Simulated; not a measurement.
# What BiSe (Fm-3m) distorts into

Wanted: the energy along a soft mode of BiSe (Fm-3m) and the structure at the end.

Method: DFT PBEsol, scalar-relativistic, plane waves, PAW; PAW set soft_1.

### Step 1. The starting structure

The structure is cubic, space group Fm-3m (No. 225). Conventional cell: a = 6.061 Å, b = 6.061 Å, c = 6.061 Å, α = 90.00°, β = 90.00°, γ = 90.00°. Bi has 6 Se at 3.03 Å nearest. Se has 6 Bi at 3.03 Å nearest. Farther neighbours and most contacts between anions are not listed.

### Step 2. Response at finite wavevector

The cell comes from relaxations at this level that are not shown. Stability and thermal properties need the whole zone. Linear response on a 4×4×4 q mesh gives force constants as far as a supercell of that size would.

File input.yaml:

```yaml
crystal:
  lattice:
    - [0.0, 3.0302887857, 3.0302887857]
    - [3.0302887857, 0.0, 3.0302887857]
    - [3.0302887857, 3.0302887857, 0.0]
  atoms:
    - { symbol: Bi, position: [0.0, 0.0, 0.0] }
    - { symbol: Se, position: [0.5, 0.5, 0.5] }
kpoints:
  mp_grid: { grid: [12, 12, 12] }
hamiltonian:
  xc: pbesol
  pseudopotentials: { kind: paw, paw: { folder: soft_1 }, xc_functional: pbe }
scf:
  occupations: { method: methfessel_paxton, width: 0.2 }
output:
  eigenvalues: true
phonons:
  method: dfpt
  qmesh: [4, 4, 4]
  temperatures: { t_max: 1000, t_step: 50 }
  qpath:
    path:
      - [[0.0, 0.0, 0.0], [0.5, 0.0, 0.5], [0.625, 0.25, 0.625]]
      - [[0.375, 0.375, 0.75], [0.0, 0.0, 0.0], [0.5, 0.5, 0.5], [0.5, 0.25, 0.75], [0.5, 0.0, 0.5]]
    npoints: 10
```

Started as:

```
$ dft run input.yaml --threads 4 --pin off --max-ram 10240MiB --backend cpu --events-out ev --progress --plain --runs-dir out
```

Numbers of over 12 decimals in the logs are rounded to 6 here.

Output:

```text
Engine: dft, aarch64-unknown-linux-gnu
Pseudopotentials: kind: paw
Pseudopotential: Bi, paw, valence charge 15, recommended cutoff 420 eV (normal), soft_1/Bi.paw
Pseudopotential: Se, paw, valence charge 16, recommended cutoff 420 eV (normal), soft_1/Se.paw
Functional definition: PBEsol
  exchange = pbesol_x
  correlation = pbesol_c
Crystal: 2 atoms, lattice volume = 55.652 Å³
Basis set: ecut = 420 eV, 1067 PW (Γ), exchange–correlation on 60×60×60 points (8 copies of the dense FFT grid, shifted against one another)
Bands: 20, of which v1, the nominal top of the filled ones, is band 16 counted from 1 (15 counted from 0)
Symmetry: 48 space group operations
k-points: 72 of 1728
Non-local potential: Bi, projectors of the file, l = 0: 2, l = 1: 2, l = 2: 2, l = 3: 1
Non-local potential: Se, projectors of the file, l = 0: 2, l = 1: 2, l = 2: 3, l = 3: 1
PAW form: soft (Blöchl's): semilocal exchange-correlation on the pseudo side does not see the compensation charge
PAW frozen core: Bi, regenerated for the run's functional, and the local potential with it (the file was generated under x = pbe(κ = 0.804, μ = 0.219515), c = pbe(β = 0.066725))
PAW frozen core: Se, regenerated for the run's functional, and the local potential with it (the file was generated under x = pbe(κ = 0.804, μ = 0.219515), c = pbe(β = 0.066725))
PAW one-centre angular grid: Bi, 590 points (default); XC on 64 Gauss nodes
PAW one-centre angular grid: Se, 590 points (default); XC on 64 Gauss nodes
Initial density: superposition of atomic densities (chi_scale 0.1, normalization cell, long waves kept (reshape's long-wave potential 0.00 eV rms))
Initial wavefunctions: pseudopotential atomic-orbital guess
Functional: x = pbesol(κ = 0.804, μ = 0.123457), c = pbesol(β = 0.046)
SCF iter   1: F=—  HF=-17669.204036 eV  |F-HF|=—  |Δ(HF+E_count)|=         —  Δρ=2.42e-2  dr2=4.57e-1  ethr=3.10e-3  ⟨swp⟩=5.7  Hψ=6682  notcnv=0
preconditioner: auto → Kerker (q_TF=auto, 2.475 Å⁻¹)  [metal: Δε(μ)=0.026 eV  Ē_g=10.418 eV  σ=0.200 eV  W_gap=0.11  n_scr=14 (ndim 8)  ℏωp=16.5 eV  f_vac=0.000  D(μ)=1.15/eV (n_scr^D=8)]
SCF iter   2: F=—  HF=-17669.082461 eV  |F-HF|=—  |Δ(HF+E_count)|=   1.22e-1  S|Δr|=    0.00e0  Δρ=1.28e-2  dr2=9.74e-2  ethr=1.48e-3  ⟨swp⟩=2.0  Hψ=2286  notcnv=0  defer=24
SCF iter   3: F=—  HF=-17669.048693 eV  |F-HF|=—  |Δ(HF+E_count)|=   3.38e-2  S|Δr|=    0.00e0  Δρ=3.55e-3  dr2=4.95e-3  ethr=3.14e-4  ⟨swp⟩=2.1  Hψ=2836  notcnv=0  defer=24
SCF iter   4: F=—  HF=-17669.047193 eV  |F-HF|=—  |Δ(HF+E_count)|=   1.50e-3  S|Δr|=    0.00e0  Δρ=1.22e-3  dr2=1.04e-3  ethr=1.60e-5  ⟨swp⟩=2.0  Hψ=2654  notcnv=0  defer=24
SCF iter   5: F=—  HF=-17669.047165 eV  |F-HF|=—  |Δ(HF+E_count)|=   2.80e-5  S|Δr|=    0.00e0  Δρ=3.60e-4  dr2=9.65e-5  ethr=3.34e-6  ⟨swp⟩=2.6  Hψ=2451  notcnv=0  defer=24
SCF iter   6: F=—  HF=-17669.047174 eV  |F-HF|=—  |Δ(HF+E_count)|=   8.45e-6  S|Δr|=    0.00e0  Δρ=1.19e-4  dr2=1.28e-5  ethr=3.11e-7  ⟨swp⟩=2.1  Hψ=2539  notcnv=0  defer=24
SCF iter   7: F=—  HF=-17669.047179 eV  |F-HF|=—  |Δ(HF+E_count)|=   5.33e-6  S|Δr|=    0.00e0  Δρ=3.04e-5  dr2=6.34e-7  ethr=4.13e-8  ⟨swp⟩=2.7  Hψ=2358  notcnv=0  defer=24
SCF iter   8: F=—  HF=-17669.047173 eV  |F-HF|=—  |Δ(HF+E_count)|=   5.90e-6  S|Δr|=    0.00e0  Δρ=3.95e-6  dr2=1.14e-8  ethr=2.04e-9  ⟨swp⟩=2.0  Hψ=1796  notcnv=0  defer=24
SCF iter   9: F=—  HF=-17669.047173 eV  |F-HF|=—  |Δ(HF+E_count)|=  1.13e-10  S|Δr|=    0.00e0  Δρ=5.88e-7  dr2=1.54e-10  ethr=3.68e-11  ⟨swp⟩=2.0  Hψ=2557  notcnv=0  defer=24
SCF iter  10: F=-17669.047173 eV  HF=-17669.047173 eV  |F-HF|=7.28e-12  |Δ(HF+E_count)|=  6.91e-11  S|Δr|=    0.00e0  Δρ=7.57e-8  dr2=2.36e-12  ethr=1.00e-12  ⟨swp⟩=5.9  Hψ=7590  notcnv=0
SCF 1 converged in 10 iterations: F = -17669.047173 eV  dr2 = 2.36e-12
  greatest PAW one-centre occupation: 1.000 electrons in one spin orbital (limit 2), on the Se atom at site 1 (counted from 0), in its partial waves of l = 2
phonons: the bands overlap, so this run is a metal and interpolates without the dipole-dipole term. If the crystal is really an insulator or semiconductor, its LO-TO splitting is missing
NSCF: frozen V_eff on 72 k-points
WARN: eigensolver did not converge in 11 slots of this pass, the one above among them; of largest residual over every band (k=40): 1 band(s) unlocked (lowest unlocked band 19, counted from 0; max residual 2.79e-3 eV among the unlocked bands, 2.79e-3 eV over every band); of lowest unlocked band (k=27): band 19
NSCF: frozen V_eff on 163 k-points
DFPT response loops at q = (0, 0, 0) (fractional): preconditioner auto → Kerker (q_TF=auto, 2.475 Å⁻¹) (partly filled bands, converged f_vac=0.003); β = 1.00, the filter's whole step (`scf.mixing.beta` (0.50) is not read by the response loops under this deck's `scf.mixing.preconditioner`; to damp them name `kerker` or `kerker_dos`, under which they read `scf.mixing.beta`, and type it under 1.00, their step now; both keys bind the ground state too); Broyden in place of MSR1
NSCF: frozen V_eff on 1872 k-points
DFPT response loops at q = (0, 0, 0.25) (fractional): mixed as the last ones told, above
NSCF: frozen V_eff on 952 k-points
DFPT response loops at q = (0, 0, -0.5) (fractional): mixed as the last ones told, above
NSCF: frozen V_eff on 1020 k-points
DFPT response loops at q = (0, 0.25, 0.25) (fractional): mixed as the last ones told, above
NSCF: frozen V_eff on 3456 k-points
DFPT response loops at q = (0, 0.25, -0.5) (fractional): mixed as the last ones told, above
NSCF: frozen V_eff on 1872 k-points
DFPT response loops at q = (0, 0.25, -0.25) (fractional): mixed as the last ones told, above
NSCF: frozen V_eff on 560 k-points
DFPT response loops at q = (0, -0.5, -0.5) (fractional): mixed as the last ones told, above
NSCF: frozen V_eff on 1020 k-points
DFPT response loops at q = (0.25, -0.5, -0.25) (fractional): mixed as the last ones told, above
SCF converged after 10 iterations
Stability not checked: this state was not tested for a lower state beside it, because cold or Methfessel-Paxton smearing, or corrected tetrahedra, fill the levels in a way that the test cannot read (fill_not_monotonic; see scf.lower_state_search)
Free energy (F): -17669.047173 eV
Harris-Foulkes:  -17669.047173 eV  (|F-HF|=7.28e-12)
Internal energy: -17669.048600 eV  (E = F + TS)
E sigma→0 (E₀):  -17669.047530 eV
Entropy (-TS):   0.001427 eV (0.713 meV/atom)
Fermi energy:    10.389057 eV
--- Per-component energies (eV) ---
  E_band       = -467.083131
  E_kinetic    = 362.934736
  E_local      = -3857.159228  (includes V_loc(G=0)·N_el)
  E_nonlocal   = 58.510143
  E_hartree    = 1836.834920
  E_xc         = -235.385093
  E_vxc        = -221.640835  (∫ρ·V_xc dr)
  E_paw        = -12594.618942  (= ΣΔE_a)
  E_vpaw       = -483.397628  (= ΣTr[D̂ρ^β])
  E_aug_tail   = -0.000101  (compensation charges beyond the density's cutoff)
  E_ewald      = -3241.263282
  E_core_change = 1.098246  (= ΣΔE_core)
  E_smearing   = 0.001427  (= −TS)
  E_closure    = -0.000000  (closes the sum)
  Σ components = -17669.047173   (vs F -17669.047173, Δ=0.00e0)
--- Band table (eV; the first three rows and the last of 72) ---
  k-point 0: bands = [... 12 lower, 7.3056, 7.3056, 7.3056, 13.0267, 13.0267, 13.0267, 15.6152, 15.6152]
  k-point 1: bands = [... 12 lower, 7.3251, 7.3251, 7.3886, 12.5721, 12.7300, 12.7300, 15.4751, 15.7667]
  k-point 2: bands = [... 12 lower, 7.3853, 7.3853, 7.5980, 11.6770, 12.0656, 12.0656, 15.3828, 16.1858]
  k-point 71: bands = [... 12 lower, 4.7424, 4.7424, 8.3262, 10.2556, 14.0367, 14.0367, 16.4399, 16.4399]
--- Phonons (Γ-DFPT): 2 representative perturbations + reference (Σ response iterations 6) ---
  ASR residual: 4.951e-5 → 0.000e0 eV/Å²; symmetrization residual: 1.410e-5 eV/Å²
  ASR residual per site (eV/Å²): 3.60e-5 4.95e-5
  Γ frequencies (cm⁻¹): 0.00 0.00 0.00 107.48 107.48 107.48
--- Phonons (arbitrary-q DFPT): 8 irreducible q on the 4×4×4 mesh ---
  q = [0.0000, 0.0000, 0.0000] (star 1, of the zone-centre solve; hermiticity 1.16e-5, symmetrization 6.93e-12): -0.00 -0.00 0.00 107.48 107.48 107.48
  q = [0.0000, 0.0000, 0.2500] (star 8, 2 solved perturbations on 936 of 1728 k-point pairs; hermiticity 1.78e-5, symmetrization 1.40e-11): 44.27 44.27 58.27 84.93 84.93 106.30
  q = [0.0000, 0.0000, -0.5000] (star 4, 2 solved perturbations on 476 of 1728 k-point pairs; hermiticity 3.33e-13, symmetrization 4.32e-12): 64.28 64.28 93.03 116.37 116.37 133.69
  q = [0.0000, 0.2500, 0.2500] (star 6, 4 solved perturbations in 1608 linear systems a pass and spin channel, the states on 510 of 1728 k-point pairs; hermiticity 1.10e-5, symmetrization 6.81e-13): -15.99 -15.99 77.44 86.27 86.27 123.97
  q = [0.0000, 0.2500, -0.5000] (star 24, 4 solved perturbations in 5328 linear systems a pass and spin channel, the states on 1728 of 1728 k-point pairs; hermiticity 2.05e-5, symmetrization 4.08e-12): 51.20 55.57 67.72 89.98 93.15 103.01
  q = [0.0000, 0.2500, -0.2500] (star 12, 4 solved perturbations in 2892 linear systems a pass and spin channel, the states on 936 of 1728 k-point pairs; hermiticity 9.24e-6, symmetrization 3.76e-13): -35.16 65.06 68.72 86.25 115.21 127.92
  q = [0.0000, -0.5000, -0.5000] (star 3, 4 solved perturbations in 886 linear systems a pass and spin channel, the states on 280 of 1728 k-point pairs; hermiticity 1.42e-5, symmetrization 2.39e-12): -43.63 -43.63 28.39 65.41 65.41 74.06
  q = [0.2500, -0.5000, -0.2500] (star 6, 4 solved perturbations in 1544 linear systems a pass and spin channel, the states on 510 of 1728 k-point pairs; hermiticity 4.53e-6, symmetrization 2.92e-12): -14.95 -14.95 70.04 70.04 77.29 118.76
  sum rule: each row above includes the acoustic sum rule's correction from the zone centre's row sums; it moved no ω² by more than (0.41 cm⁻¹)²
  mesh force constants: q→R imaginary residual 2.26e-18; ASR residual 4.951e-5 → 0.000e0 eV/Å²; symmetrization residual 4.441e-15 eV/Å²
  interpolated dispersion: 62 rows × 6 modes
  density of states and harmonic sums: on the 20×20×20 q-mesh, interpolated from the force constants of a 4×4×4 supercell (no non-analytic term)
  largest difference from the sums on the solved wave vectors: F 9.34e-2 eV, S 1.16e-4 and C_V 2.42e-5 eV/K
  zero-point energy: 0.026807 eV/cell   skipped modes (ω ≤ 0): 139, of them read as no rigid motion or as one in doubt: 136 (4.373e-1 modes/cell left out, lowest -43.63 cm⁻¹)   left out of the sums: 7.29e-2 of the cell's modes: C_V's classical limit lies that fraction below 3 k_B per atom; for a crystal, a wire or a layer, F and S can be off by more, and a phonons.interpolated_qmesh denser along its periods is the remedy for the sampling
```

It took 5.8 min on 4 threads of Arm Neoverse V2, shared host; peak memory 4.2 GiB.

This step gave:

- volume per atom: 27.83 Å³
- gap on the k-mesh: 0 eV
- sum-rule residual before enforcement: 4.95e-5 eV/Å²
- lowest frequency on the path: -43.63 cm⁻¹
- point group: m-3m
- highest frequency on the path or at a solved wavevector: 133.7 cm⁻¹
- highest optical mode at the zone centre (no LO-TO term): 107.5 cm⁻¹
- lowest optical zone-centre mode: 107.5 cm⁻¹
- lowest mode on the q mesh (acoustic modes at Γ apart): -43.63 cm⁻¹

Frequencies (cm⁻¹) solved at each irreducible wavevector; negative means imaginary. Frequencies by wavevector, by row:

| q in reciprocal lattice units | star | mode 1 | mode 2 | mode 3 | mode 4 | mode 5 | mode 6 |
| --- | --- | --- | --- | --- | --- | --- | --- |
| 0 0 0 | 1 | 0 | 0 | 0 | 107.5 | 107.5 | 107.5 |
| 0 0 0.25 | 8 | 44.3 | 44.3 | 58.3 | 84.9 | 84.9 | 106.3 |
| 0 0 -0.5 | 4 | 64.3 | 64.3 | 93 | 116.4 | 116.4 | 133.7 |
| 0 0.25 0.25 | 6 | -16 | -16 | 77.4 | 86.3 | 86.3 | 124 |
| 0 0.25 -0.5 | 24 | 51.2 | 55.6 | 67.7 | 90 | 93.2 | 103 |
| 0 0.25 -0.25 | 12 | -35.2 | 65.1 | 68.7 | 86.2 | 115.2 | 127.9 |
| 0 -0.5 -0.5 | 3 | -43.6 | -43.6 | 28.4 | 65.4 | 65.4 | 74.1 |
| 0.25 -0.5 -0.25 | 6 | -14.9 | -14.9 | 70 | 70 | 77.3 | 118.8 |

Interpolated from a 4×4×4 q mesh. Phonon branches along the path, in cm⁻¹:

```csv
point,branch 1,branch 2,branch 3,branch 4,branch 5,branch 6
Γ,0,0,0,108,108,108
halfway,-16,-16,77,86,86,124
X,-44,-44,28,65,65,74
halfway,12,20,22,66,71,73
U,-13,56,66,72,82,94
jump to K,-13,56,66,72,82,94
halfway,-36,59,68,77,104,120
Γ,0,0,0,108,108,108
halfway,44,44,58,85,85,106
L,64,64,93,116,116,134
halfway,57,59,76,94,95,127
W,-15,-15,70,70,77,119
halfway,-34,18,60,64,73,86
X,-44,-44,28,65,65,74
```

The phonon branches as a text plot (rows in cm⁻¹):

```
    130 |                    **                 *******
    123 |    ****           *  **              *       ***
    115 |   *               **** *            * ****      **
    108 |***     *         *      ********  ** *    **      *
    100 |  *               *    **  **   ***  *      *
     93 |   *             *       ***     *     ****  *      *
     86 |    **** **     ** ****  **       *** *    *  **
     78 |      ***  *   ** *    *             *      ** ****  *
     71 |    **   ** *************           *         **********
     64 |           **** ******* *             *******      *****
     56 |   *            **     *           * *      ***
     49 |           *   *        ***       * *          *     *
     41 |  *            *         **        *
     34 |                           *     **
     27 |            **             *     *                    **
     19 | *            **            *   *                    *
     12 |              *             *  **               *  **
      4 |                               *
     -3 |*               *            **
    -10 | *               *          *                     *
    -18 |  *******                  *                     **
    -25 |                  *      **                        *  *
    -33 |         **        *** **                           *
    -40 |           ***        *                              ***
         Γ           X  U|K            Γ         L        W     X
```

Symmetry leaves 8 wavevectors to solve. The lowest mode among them, the acoustic zeros apart, lies at q = (0, -0.5, -0.5) and is imaginary, 43.6i cm⁻¹, so the energy falls along it.

### Step 3. The mode frozen in, largest atomic shift 0 Å

The mode followed lies at q = (0, -0.5, -0.5) with frequency 43.6i cm⁻¹ and is 2-fold degenerate, the softest among the wavevectors solved. At small amplitude the distorted cell has space group no. 63 by a symmetry search on the positions. The undistorted cell that holds it gives the zero of energy on the same k mesh.

System of this step: BiSe. Symmetry: Fm-3m, No. 225, cubic system. The conventional cell has a = 6.061 Å, b = 6.061 Å, c = 6.061 Å, α = 90.00°, β = 90.00°, γ = 90.00°. Nearest to Bi lie 6 Se at 3.03 Å. Nearest to Se lie 6 Bi at 3.03 Å. Farther neighbours and most contacts between anions are not listed.

input.yaml, the sections that differ from step 2:

```yaml
crystal:
  lattice:
    - [0.0, -3.0302887857, -3.0302887857]
    - [0.0, 3.0302887857, -3.0302887857]
    - [6.0605775713, 0.0, 0.0]
  atoms:
    - { symbol: Bi, position: [0.5, 0.5, 0.5] }
    - { symbol: Bi, position: [0.0, 0.0, 0.0] }
    - { symbol: Se, position: [0.5, 0.5, 0.0] }
    - { symbol: Se, position: [0.0, 0.0, 0.5] }
kpoints:
  mp_grid: { grid: [10, 10, 8] }
output:
  forces: true
  stress: true
  eigenvalues: true
# hamiltonian, scf: as in step 2
# phonons: removed
```

Output:

```text
[...]
Crystal: 4 atoms, lattice volume = 111.304 Å³
Basis set: ecut = 420 eV, 2173 PW (Γ), exchange–correlation on 60×60×90 points (8 copies of the dense FFT grid, shifted against one another)
Bands: 38, of which v1, the nominal top of the filled ones, is band 31 counted from 1 (30 counted from 0)
Symmetry: 32 space group operations
[...]
k-points: 105 of 800
[...]
k-point 0: bands = [... 27 lower, 7.3042, 7.3071, 7.3071, 12.7497, 13.0269, 13.0279, 13.0279, 14.1932, ... 3 higher]
  k-point 1: bands = [... 27 lower, 7.2367, 7.2367, 7.5321, 12.3150, 12.8053, 13.0176, 13.0176, 14.1121, ... 3 higher]
  k-point 2: bands = [... 27 lower, 7.0437, 7.0437, 8.0811, 11.0083, 12.9719, 13.0353, 13.0353, 13.5814, ... 3 higher]
  k-point 104: bands = [... 27 lower, 4.7437, 8.3252, 8.3252, 10.2556, 10.2556, 14.0376, 14.0376, 14.0376, ... 3 higher]
[key lines of the parts left out:]
SCF converged after 8 iterations
Free energy (F): -35338.083261 eV
Fermi energy:    10.427312 eV
P = ⅓ Tr σ = 0.0036 GPa (0.036 kbar)
```

It took 5.3 s on 4 threads; peak memory 0.62 GiB.

Numbers from this step:

```yaml
pressure: 0.003593 GPa
energy_from_the_undistorted_cell: 0 meV/atom
```

The run ends at a pressure of 0.00 GPa.

### Step 4. The mode frozen in, largest atomic shift 0.14 Å

The atoms are moved along the unstable eigenvector, the largest shift by 0.14 Å, with the cell fixed.

input.yaml, the sections that differ from step 3:

```yaml
crystal:
  lattice:
    - [0.0, -3.0302887857, -3.0302887857]
    - [0.0, 3.0302887857, -3.0302887857]
    - [6.0605775713, 0.0, 0.0]
  atoms:
    - { symbol: Bi, position: [0.4944522087, 0.4944522087, 0.5] }
    - { symbol: Bi, position: [0.0055477913, 0.0055477913, 0.0] }
    - { symbol: Se, position: [0.5231001086, 0.5231001086, 0.0] }
    - { symbol: Se, position: [-0.0231001086, -0.0231001086, 0.5] }
# kpoints, hamiltonian, scf, output: as in step 3
```

Output:

```text
[...]
Crystal: 4 atoms, lattice volume = 111.304 Å³
Basis set: ecut = 420 eV, 2173 PW (Γ), exchange–correlation on 60×60×90 points (8 copies of the dense FFT grid, shifted against one another)
Bands: 38, of which v1, the nominal top of the filled ones, is band 31 counted from 1 (30 counted from 0)
Symmetry: 8 space group operations
[...]
k-points: 155 of 800
[...]
k-point 0: bands = [... 27 lower, 7.2861, 7.2996, 7.3562, 12.5587, 12.9820, 13.0704, 13.2409, 13.9755, ... 3 higher]
  k-point 1: bands = [... 27 lower, 7.2140, 7.2321, 7.5839, 12.2782, 12.5742, 13.0482, 13.2681, 13.8808, ... 3 higher]
  k-point 2: bands = [... 27 lower, 7.0172, 7.0461, 8.1216, 10.9937, 12.6366, 13.0009, 13.3822, 13.6174, ... 3 higher]
  k-point 154: bands = [... 27 lower, 4.7447, 8.3156, 8.3156, 10.2709, 10.2709, 14.0423, 14.0423, 14.0949, ... 3 higher]
[key lines of the parts left out:]
SCF converged after 8 iterations
Free energy (F): -35338.088773 eV
Fermi energy:    10.445199 eV
P = ⅓ Tr σ = 0.1283 GPa (1.283 kbar)
```

Elapsed: 7.9 s, on 4 threads; peak memory 0.73 GiB; 31 s of CPU time.

Numbers from this step:

* pressure: 0.1283 GPa
* energy from the undistorted cell: -1.359 meV/atom

The energy, extrapolated to zero smearing, is -1.36 meV/atom against the undistorted cell.

The run ends at a pressure of 0.13 GPa, with forces up to 0.099 eV/Å.

### Step 5. Energy along the mode, all amplitudes (two of the runs are shown above)

An imaginary frequency means negative curvature, so the energy should fall and then rise again as anharmonic terms take over.

This step gave:

```yaml
depth_at_the_lowest_point_sampled: 1.359 meV/atom
largest_atomic_shift_at_that_point: 0.14 Å
```

Energy from the parent against largest atomic shift:

```csv
largest atomic shift (Å),energy from the parent (meV/atom)
0.000,0
0.040,-0.297
0.080,-0.938
0.140,-1.36
0.220,1.99
0.320,17.8
```

Displacement at unit largest shift by atom:

| atom | x (Å) | y (Å) | z (Å) | size |
| --- | --- | --- | --- | --- |
| Bi1 | 0.00 | 0.00 | 0.24 | 0.24 |
| Bi2 | 0.00 | 0.00 | -0.24 | 0.24 |
| Se3 | 0.00 | 0.00 | -1.00 | 1.00 |
| Se4 | 0.00 | 0.00 | 1.00 | 1.00 |

The lowest of the steps tried is at 0.14 Å, 1.36 meV/atom below the parent; the bottom of the well need not coincide with a step.

(Continued in part 2 of 2.)

[Logs are printed without paths, hosts, clocks, repeated set-up lines and the standing remarks that a program may print on its own settings, such as how far it seeks lower states.]

[Hosts, paths, dates, database ids (printed as entryN), source tags and the programs' standing remarks are cut or masked in the printed files.]
